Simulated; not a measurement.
**Optical response of a layer of NbTeN**

A sheet has no bulk dielectric constant, so the results for NbTeN are given per area.

Main program and level: unnamed code; DFT, PBE, plane-wave PAW, default files, scalar-relativistic, independent-particle optical response without local fields.

### 1. The starting structure

The cell holds 6 atoms: 2 Te, 2 Nb and 2 N. Its edges and angles: a = 3.584 Å, b = 3.584 Å, c = 35.308 Å, α = 90.0°, β = 90.0°, γ = 90.0°. It derives from NbTeN. One layer cut from layered NbTeN. Vacuum lies along c. The height across the vacuum is the one that the program set for its solve, not the one typed.

### 2. Relaxation

Spectra hang on bond lengths, so the cell is first brought to its minimum.

This step: DFT, PBE, plane-wave PAW, default files, scalar-relativistic, relaxation.

File input.yaml:

```yaml
crystal:
  lattice:
    - [3.584273, 0.0, 0.0]
    - [0.0, 3.584273, 0.0]
    - [0.0, 0.0, 21.753876]
  atoms:
    - { symbol: Te, position: [0.0, 0.0, 0.36775056] }
    - { symbol: Te, position: [0.5, 0.5, 0.63224944] }
    - { symbol: Nb, position: [0.5, 0.5, 0.4498096] }
    - { symbol: Nb, position: [0.0, 0.0, 0.5501904] }
    - { symbol: "N", position: [0.5, 0.0, 0.5] }
    - { symbol: "N", position: [0.0, 0.5, 0.5] }
  periodic: [true, true, false]
kpoints:
  mp_grid: { grid: [8, 8, 1] }
scf:
  occupations: { method: fermi_dirac, width: 0.05 }
hamiltonian:
  xc: pbe
  pseudopotentials: { kind: paw }
output:
  forces: true
  stress: true
relax:
  f_tol: 0.02
  max_steps: 50
  cell: {}
```

The run is started by

```console
$ dft run input.yaml --threads 4 --pin off --max-ram 8192MiB --backend cpu --events-out ev --progress --plain --runs-dir out
```

Numbers of over 12 decimals in the logs are rounded to 6 here.

The log of the run:

```text
Warning: crystal.periodic: the lattice vector that does not repeat stood 0.000° off the slab's normal, 21.754 Å along it as the deck builds it. The run solves the slab on a vector along the normal, 35.308 Å long, with every atom where it was (on the deck's vector they left 16.00 Å outside them, and the widest stretch free of ions among them is 1.79 Å). A fractional position that the run reports is one of the run's ce [...]
crystal.periodic: the lattice vector that does not repeat stood 0.000° off the slab's normal, 21.754 Å along it as the deck builds it. The run solves the slab on a vector along the normal, 35.308 Å long, with every atom where it was (on the deck's vector they left 16.00 Å outside them, and the widest stretch free of ions among them is 1.79 Å). A fractional position that the run reports is one of the run's cell, which [...]
Engine: dft, x86_64-unknown-linux-gnu
Pseudopotentials: kind: paw
Pseudopotential: Te, paw, valence charge 16, recommended cutoff 420 eV (normal), Te.paw
Pseudopotential: Nb, paw, valence charge 13, recommended cutoff 420 eV (normal), Nb.paw
Pseudopotential: N, paw, valence charge 5, recommended cutoff 420 eV (normal), N.paw
Functional definition: PBE
  parameter kappa = 0.804
  parameter beta = 0.066725
  exchange = pbe_x(kappa = kappa, mu = beta*pi^2/3)
  correlation = pbe_c(beta = beta)
Crystal: 6 atoms, lattice volume = 453.599 Å³
Basis set: ecut = 420 eV, 8803 PW (Γ), exchange–correlation on 48×48×480 points (8 copies of the dense FFT grid, shifted against one another)
Bands: 41, of which v1, the nominal top of the filled ones, is band 34 counted from 1 (33 counted from 0)
Symmetry: 16 space group operations
Space group: P4/nmm (ITA 129), of the structure as read, at distance tolerance 7.7e-5 Å
k-points: 15 of 64
Non-local potential: Te, projectors of the file, l = 0: 2, l = 1: 2, l = 2: 2, l = 3: 2
Non-local potential: Nb, projectors of the file, l = 0: 3, l = 1: 2, l = 2: 2, l = 3: 1
Non-local potential: N, projectors of the file, l = 0: 2, l = 1: 2, l = 2: 1
PAW form: soft (Blöchl's): semilocal exchange-correlation on the pseudo side does not see the compensation charge
PAW one-centre angular grid: Te, 590 points (default); XC on 64 Gauss nodes
PAW one-centre angular grid: Nb, 590 points (default); XC on 64 Gauss nodes
PAW one-centre angular grid: N, 110 points (default); XC on 64 Gauss nodes
Initial density: superposition of atomic densities (neutral atoms: chi_scale 0, normalization atom), corrected by the library's trained network
Initial wavefunctions: pseudopotential atomic-orbital guess
Functional: x = pbe(κ = 0.804, μ = 0.219515), c = pbe(β = 0.066725)
SCF iter   1: F=—  HF=-23835.881350 eV  |F-HF|=—  |Δ(HF+E_count)|=         —  Δρ=3.63e-3  dr2=1.19e-1  ethr=1.77e-3  ⟨swp⟩=13.2  Hψ=3938  notcnv=0  defer=2
preconditioner: auto → LDOS  [metal: Δε(μ)=0.070 eV  Ē_g=7.708 eV  σ=0.050 eV  W_gap=0.30  n_scr=66 (ndim 8)  ℏωp=9.9 eV  f_vac=0.728  D(μ)=3.66/eV (n_scr^D=12)  β→1.0]
SCF iter   2: F=—  HF=-23835.883112 eV  |F-HF|=—  |Δ(HF+E_count)|=   1.76e-3  Δρ=1.71e-3  dr2=6.49e-2  ethr=1.75e-4  ⟨swp⟩=4.5  Hψ=1453  notcnv=0  defer=11
SCF iter   3: F=—  HF=-23835.877285 eV  |F-HF|=—  |Δ(HF+E_count)|=   5.83e-3  Δρ=6.33e-4  dr2=9.67e-3  ethr=9.54e-5  ⟨swp⟩=2.6  Hψ=939  notcnv=0  defer=11
SCF iter   4: F=—  HF=-23835.876802 eV  |F-HF|=—  |Δ(HF+E_count)|=   4.83e-4  Δρ=2.26e-4  dr2=4.99e-4  ethr=1.42e-5  ⟨swp⟩=3.1  Hψ=903  notcnv=0  defer=11
SCF iter   5: F=—  HF=-23835.876783 eV  |F-HF|=—  |Δ(HF+E_count)|=   1.88e-5  Δρ=6.81e-5  dr2=5.12e-5  ethr=7.34e-7  ⟨swp⟩=3.5  Hψ=1274  notcnv=0  defer=11
SCF iter   6: F=—  HF=-23835.876796 eV  |F-HF|=—  |Δ(HF+E_count)|=   1.35e-5  Δρ=2.51e-5  dr2=2.61e-6  ethr=7.53e-8  ⟨swp⟩=3.0  Hψ=1184  notcnv=0  defer=11
SCF iter   7: F=—  HF=-23835.876799 eV  |F-HF|=—  |Δ(HF+E_count)|=   2.61e-6  Δρ=9.10e-6  dr2=5.83e-7  ethr=3.84e-9  ⟨swp⟩=3.9  Hψ=1453  notcnv=0  defer=11
SCF iter   8: F=-23835.876799 eV  HF=-23835.876799 eV  |F-HF|=2.31e-8  |Δ(HF+E_count)|=   1.76e-7  Δρ=2.64e-6  dr2=8.39e-8  ethr=1.47e-10  ⟨swp⟩=5.3  Hψ=3143  notcnv=0
SCF 1 converged in 8 iterations: F = -23835.876799 eV  dr2 = 8.39e-8
  greatest PAW one-centre occupation: 0.998 electrons in one spin orbital (limit 2), on the Nb atom at site 3 (counted from 0), in its partial waves of l = 0
relax step   1: F+E_penalty+E_count = -23835.87679926 eV  Δ(F+E_penalty+E_count) = +0.000e0 eV  max|allowed force component| = 5.489e-1 eV/Å  Δτ_max = 0.0000 Å  P = -2.001 N/m  Ω = 453.599 Å³  fix = [c, alpha, beta]  reactions: c +0.000 N/m  (8 SCF iters, dr2 threshold 1.00e-7 eV, accepted)
Crystal: 6 atoms, lattice volume = 450.912 Å³
Basis set: ecut = 420 eV, 8771 PW (Γ), exchange–correlation on 48×48×480 points (8 copies of the dense FFT grid, shifted against one another)
Initial density: handed on by an earlier stage of this run
Initial wavefunctions: those handed on with the density
iter 1 solved again at ethr=2.38e-5 eV; its pass at ethr=3.10e-3 eV (dr2=1.62e-2 eV) is discarded
SCF iter   1: F=—  HF=-23835.897530 eV  |F-HF|=—  |Δ(HF+E_count)|=         —  Δρ=2.07e-3  dr2=1.54e-2  ethr=2.38e-5  ⟨swp⟩=3.9  Hψ=3802  notcnv=0
preconditioner: auto → LDOS  [metal: Δε(μ)=0.093 eV  Ē_g=7.805 eV  σ=0.050 eV  W_gap=0.42  n_scr=66 (ndim 8)  ℏωp=9.9 eV  f_vac=0.728  D(μ)=3.62/eV (n_scr^D=12)  β→1.0]
SCF iter   2: F=—  HF=-23835.896995 eV  |F-HF|=—  |Δ(HF+E_count)|=   5.36e-4  Δρ=1.74e-3  dr2=1.37e-2  ethr=2.26e-5  ⟨swp⟩=3.0  Hψ=1081  notcnv=0
SCF iter   3: F=—  HF=-23835.894699 eV  |F-HF|=—  |Δ(HF+E_count)|=   2.30e-3  Δρ=2.61e-4  dr2=3.19e-4  ethr=2.01e-5  ⟨swp⟩=3.0  Hψ=1155  notcnv=0
SCF iter   4: F=—  HF=-23835.894690 eV  |F-HF|=—  |Δ(HF+E_count)|=   9.52e-6  Δρ=4.36e-5  dr2=1.03e-5  ethr=4.69e-7  ⟨swp⟩=3.5  Hψ=1227  notcnv=0
SCF iter   5: F=—  HF=-23835.894693 eV  |F-HF|=—  |Δ(HF+E_count)|=   3.23e-6  Δρ=1.33e-5  dr2=1.04e-6  ethr=1.52e-8  ⟨swp⟩=3.5  Hψ=1379  notcnv=0
SCF iter   6: F=-23835.894695 eV  HF=-23835.894695 eV  |F-HF|=1.46e-7  |Δ(HF+E_count)|=   1.72e-6  Δρ=4.89e-6  dr2=2.29e-7  ethr=8.82e-10  ⟨swp⟩=6.8  Hψ=2749  notcnv=0
SCF 2 converged in 6 iterations: F = -23835.894695 eV  dr2 = 2.29e-7
relax step   2: F+E_penalty+E_count = -23835.89469480 eV  Δ(F+E_penalty+E_count) = -1.790e-2 eV  max|allowed force component| = 1.007e-1 eV/Å  Δτ_max = 0.0257 Å  P = +0.100 N/m  Ω = 450.912 Å³  energy of the carried Pulay correction = +7.677e-4 eV  fix = [c, alpha, beta]  reactions: c +0.000 N/m  (6 SCF iters, dr2 threshold 6.00e-7 eV, accepted)
Crystal: 6 atoms, lattice volume = 449.890 Å³
Basis set: ecut = 420 eV, 8763 PW (Γ), exchange–correlation on 48×48×480 points (8 copies of the dense FFT grid, shifted against one another)
iter 1 solved again at ethr=1.80e-6 eV; its pass at ethr=3.10e-3 eV (dr2=1.22e-3 eV) is discarded
SCF iter   1: F=—  HF=-23835.896005 eV  |F-HF|=—  |Δ(HF+E_count)|=         —  Δρ=5.17e-4  dr2=1.13e-3  ethr=1.80e-6  ⟨swp⟩=4.4  Hψ=4084  notcnv=0
preconditioner: auto → LDOS  [metal: Δε(μ)=0.091 eV  Ē_g=7.796 eV  σ=0.050 eV  W_gap=0.41  n_scr=66 (ndim 8)  ℏωp=9.9 eV  f_vac=0.727  D(μ)=3.83/eV (n_scr^D=12)  β→1.0]
SCF iter   2: F=—  HF=-23835.895960 eV  |F-HF|=—  |Δ(HF+E_count)|=   4.53e-5  Δρ=4.25e-4  dr2=1.06e-3  ethr=1.66e-6  ⟨swp⟩=2.9  Hψ=1151  notcnv=0
SCF iter   3: F=—  HF=-23835.895815 eV  |F-HF|=—  |Δ(HF+E_count)|=   1.45e-4  Δρ=8.54e-5  dr2=4.72e-5  ethr=1.55e-6  ⟨swp⟩=3.7  Hψ=1360  notcnv=0
SCF iter   4: F=—  HF=-23835.895841 eV  |F-HF|=—  |Δ(HF+E_count)|=   2.57e-5  Δρ=2.40e-5  dr2=7.95e-6  ethr=6.94e-8  ⟨swp⟩=4.1  Hψ=1477  notcnv=0
SCF iter   5: F=-23835.895841 eV  HF=-23835.895841 eV  |F-HF|=4.30e-7  |Δ(HF+E_count)|=   1.46e-7  Δρ=8.18e-6  dr2=3.51e-7  ethr=8.82e-10  ⟨swp⟩=5.9  Hψ=3349  notcnv=0
SCF 3 converged in 5 iterations: F = -23835.895841 eV  dr2 = 3.51e-7
relax step   3: F+E_penalty+E_count = -23835.89584107 eV  Δ(F+E_penalty+E_count) = -1.146e-3 eV  max|allowed force component| = 5.355e-2 eV/Å  Δτ_max = 0.0251 Å  P = +0.233 N/m  Ω = 449.890 Å³  energy of the carried Pulay correction = +1.061e-3 eV  fix = [c, alpha, beta]  reactions: c +0.000 N/m  (5 SCF iters, dr2 threshold 6.00e-7 eV, accepted)
[...]
relax step   4: F+E_penalty+E_count = -23835.89627045 eV  Δ(F+E_penalty+E_count) = -4.294e-4 eV  max|allowed force component| = 3.101e-3 eV/Å  Δτ_max = 0.0101 Å  P = +0.004 N/m  Ω = 450.896 Å³  energy of the carried Pulay correction = +7.723e-4 eV  fix = [c, alpha, beta]  reactions: c +0.000 N/m  (5 SCF iters, dr2 threshold 1.79e-7 eV, accepted)
Initial wavefunctions: pseudopotential atomic-orbital guess (no wavefunctions were taken with the density)
iter 1 solved again at ethr=5.71e-7 eV; its pass at ethr=3.10e-3 eV (dr2=3.88e-4 eV) is discarded
SCF iter   1: F=—  HF=-23835.895490 eV  |F-HF|=—  |Δ(HF+E_count)|=         —  Δρ=1.10e-5  dr2=9.51e-8  ethr=5.71e-7  ⟨swp⟩=5.7  Hψ=6080  notcnv=0
eigensolver tolerance schedule: the retry pair's looser diagonalisation over-reported the residual by 4078.58 of it (diagonalisation noise at 3.02 of the residual, at the tolerance the schedule requests for it); recorded, not acted on — ethr = c·dr2/N_el stays at c = 1.0e-1
preconditioner: auto → LDOS  [metal: Δε(μ)=0.095 eV  Ē_g=7.787 eV  σ=0.050 eV  W_gap=0.43  n_scr=66 (ndim 8)  ℏωp=9.9 eV  f_vac=0.727  D(μ)=3.75/eV (n_scr^D=12)  β→1.0]
SCF iter   2: F=—  HF=-23835.895520 eV  |F-HF|=—  |Δ(HF+E_count)|=   2.92e-5  Δρ=2.75e-6  dr2=8.26e-8  ethr=1.40e-10  ⟨swp⟩=6.3  Hψ=2585  notcnv=0
SCF iter   3: F=—  HF=-23835.895520 eV  |F-HF|=—  |Δ(HF+E_count)|=   2.01e-8  Δρ=1.01e-6  dr2=8.69e-9  ethr=1.22e-10  ⟨swp⟩=2.4  Hψ=897  notcnv=0
SCF iter   4: F=—  HF=-23835.895520 eV  |F-HF|=—  |Δ(HF+E_count)|=   2.68e-8  Δρ=4.88e-7  dr2=1.70e-9  ethr=1.28e-11  ⟨swp⟩=3.8  Hψ=1405  notcnv=0
SCF iter   5: F=—  HF=-23835.895520 eV  |F-HF|=—  |Δ(HF+E_count)|=  4.69e-10  Δρ=1.80e-7  dr2=1.12e-10  ethr=2.50e-12  ⟨swp⟩=3.3  Hψ=1452  notcnv=0
SCF iter   6: F=—  HF=-23835.895520 eV  |F-HF|=—  |Δ(HF+E_count)|=  5.09e-10  Δρ=5.97e-8  dr2=3.76e-11  ethr=1.00e-12  ⟨swp⟩=10.0  Hψ=4019  notcnv=0
SCF iter   7: F=-23835.895520 eV  HF=-23835.895520 eV  |F-HF|=5.09e-11  |Δ(HF+E_count)|=  1.53e-10  Δρ=2.56e-8  dr2=2.72e-12  ethr=1.00e-12  ⟨swp⟩=8.1  Hψ=3207  notcnv=0
SCF 5 converged in 7 iterations: F = -23835.895520 eV  dr2 = 2.72e-12
relax step   5: F+E_penalty+E_count = -23835.89551953 eV  Δ(F+E_penalty+E_count) = +7.509e-4 eV  max|allowed force component| = 3.041e-3 eV/Å  Δτ_max = 0.0000 Å  P = -0.004 N/m  Ω = 450.896 Å³  fix = [c, alpha, beta]  reactions: c +0.000 N/m  stress off target by 4.27e-3 N/m on what of the cell is left free  SCF on the basis re-selected at this cell (its energy is not comparable with the rows above)  (7 SCF iters)
basis re-selected at this cell: Δ(F+E_penalty+E_count) = +7.509e-4 eV, ΔP = -0.008 N/m vs the last step (what re-selecting the basis moved, of the pressure what is left beyond the Pulay correction that the steps carried, after the strain that the cell walked since its last selection, with what the two solves' SCF thresholds leave and, on support functions, any second-order correction that the steps lacked; it is no m [...]
SCF converged after 7 iterations
Free energy (F): -23835.895520 eV
Harris-Foulkes:  -23835.895520 eV  (|F-HF|=5.09e-11)
Internal energy: -23835.865749 eV  (E = F + TS)
E sigma→0 (E₀):  -23835.880634 eV
Entropy (-TS):   -0.029771 eV (-4.962 meV/atom)
Fermi energy:    -4.973801 eV
--- Per-component energies (eV) ---
  E_band       = -1861.971516
  E_kinetic    = 1409.833315
  E_local      = -213037.394484  (includes V_loc(G=0)·N_el)
  E_nonlocal   = -293.552611
  E_hartree    = 105928.396788
  E_xc         = -719.701399
  E_vxc        = -786.717476  (∫ρ·V_xc dr)
  E_paw        = -15724.238523  (= ΣΔE_a)
  E_vpaw       = -1010.933439  (= ΣTr[D̂ρ^β])
  E_aug_tail   = -0.000132  (compensation charges beyond the density's cutoff)
  E_ewald      = 98600.791298
  E_smearing   = -0.029771  (= −TS)
  E_closure    = -0.000000  (closes the sum)
  Σ components = -23835.895520   (vs F -23835.895520, Δ=0.00e0)
--- Forces (eV/Å), atoms counted from 1 ---
  atom   1  Te     0.00000000     0.00000000    -0.00014157
  atom   2  Te     0.00000000     0.00000000     0.00014157
  atom   3  Nb     0.00000000     0.00000000     0.00304079
  atom   4  Nb     0.00000000     0.00000000    -0.00304079
  atom   5  N      0.00000000     0.00000000    -0.00000000
  atom   6  N      0.00000000     0.00000000     0.00000000
  max |Σ_I F_I| component: 2.52e-29 eV/Å
--- 2D stress c σ (N/m, compression-positive) ---
       -0.004271       0.000000       0.000000
        0.000000      -0.004271       0.000000
        0.000000       0.000000       0.000000
  P = ½ c Tr σ = -0.0043 N/m
--- Relaxed structure (4 steps of the walk, 4 accepted, 1 SCFs on fresh bases) ---
  F+E_penalty+E_count = -23835.89551953 eV   max|allowed force component| = 3.041e-3 eV/Å   (the final SCF, on the basis selected at the relaxed cell)
  cell:  # Å, volume = 450.8962 Å³
    - [3.573578, 0, 0.0]
    - [0, 3.573578, 0.0]
    - [0.0, 0.0, 35.307752]
  atoms:
    - { symbol: Te, position: [0, 0, 0.226883] }
    - { symbol: Te, position: [0.5, 0.5, 0.389239] }
    - { symbol: Nb, position: [0.5, 0.5, 0.277830] }
    - { symbol: Nb, position: [0, 0, 0.338292] }
    - { symbol: N, position: [0.5, 0, 0.308061] }
    - { symbol: N, position: [0, 0.5, 0.308061] }
```

Wall time 18 s (4 threads of Intel Xeon Platinum 8488C (Sapphire Rapids), shared host); peak memory 1 GiB; 65 s of CPU time.

With the open boundary the program solves in a cell lengthened to 35.3 Å along the normal; volumes below are of that cell.

Step by step:

```tsv
step	energy less that of the first step (eV)	largest force component (eV/Å)	volume (Å³)
1	0.0000	0.5489	453.60
2	-0.0179	0.1007	450.91
3	-0.0190	0.0535	449.89
4	-0.0195	0.0031	450.90
5*	-0.0187	0.0030	450.90
```

Relaxation steps marked * repeat the geometry before them on a plane-wave basis chosen anew for their cell, so energy and pressure can jump there.

Forces are held to the 16 operations that the run works with; a distortion that breaks them can't arise in this run.

```tsv
cell as run	before	after	change
a (Å)	3.584	3.574	-0.3 %
b (Å)	3.584	3.574	-0.3 %
```

The atoms that moved most (Å, along periodic axes as changes of fractional coordinates times the final cell, across vacuum about the mean position):

```tsv
atom	dx	dy	dz	length
Nb3	0.000	0.000	0.024	0.024
Nb4	0.000	0.000	-0.024	0.024
Te1	0.000	0.000	0.011	0.011
Te2	0.000	0.000	-0.011	0.011
```

The relaxed structure:

```xyz
6
Lattice="3.5736 0.0000 0.0000 0.0000 3.5736 0.0000 0.0000 0.0000 35.3078" Properties=species:S:1:pos:R:3
Te    0.0000    0.0000    8.0107
Te    1.7868    1.7868   13.7432
Nb    1.7868    1.7868    9.8095
Nb    0.0000    0.0000   11.9443
N     1.7868    0.0000   10.8769
N     0.0000    1.7868   10.8769
```

The relaxation ends with a largest force component of 0.0030 eV/Å.

[end of part 1 of 2]

[Logs are printed without paths, hosts, clocks, repeated set-up lines and the standing remarks that a program may print on its own settings, such as how far it seeks lower states.]

[Hosts, paths, dates, database ids (printed as entryN), source tags and the programs' standing remarks are cut or masked in the printed files.]
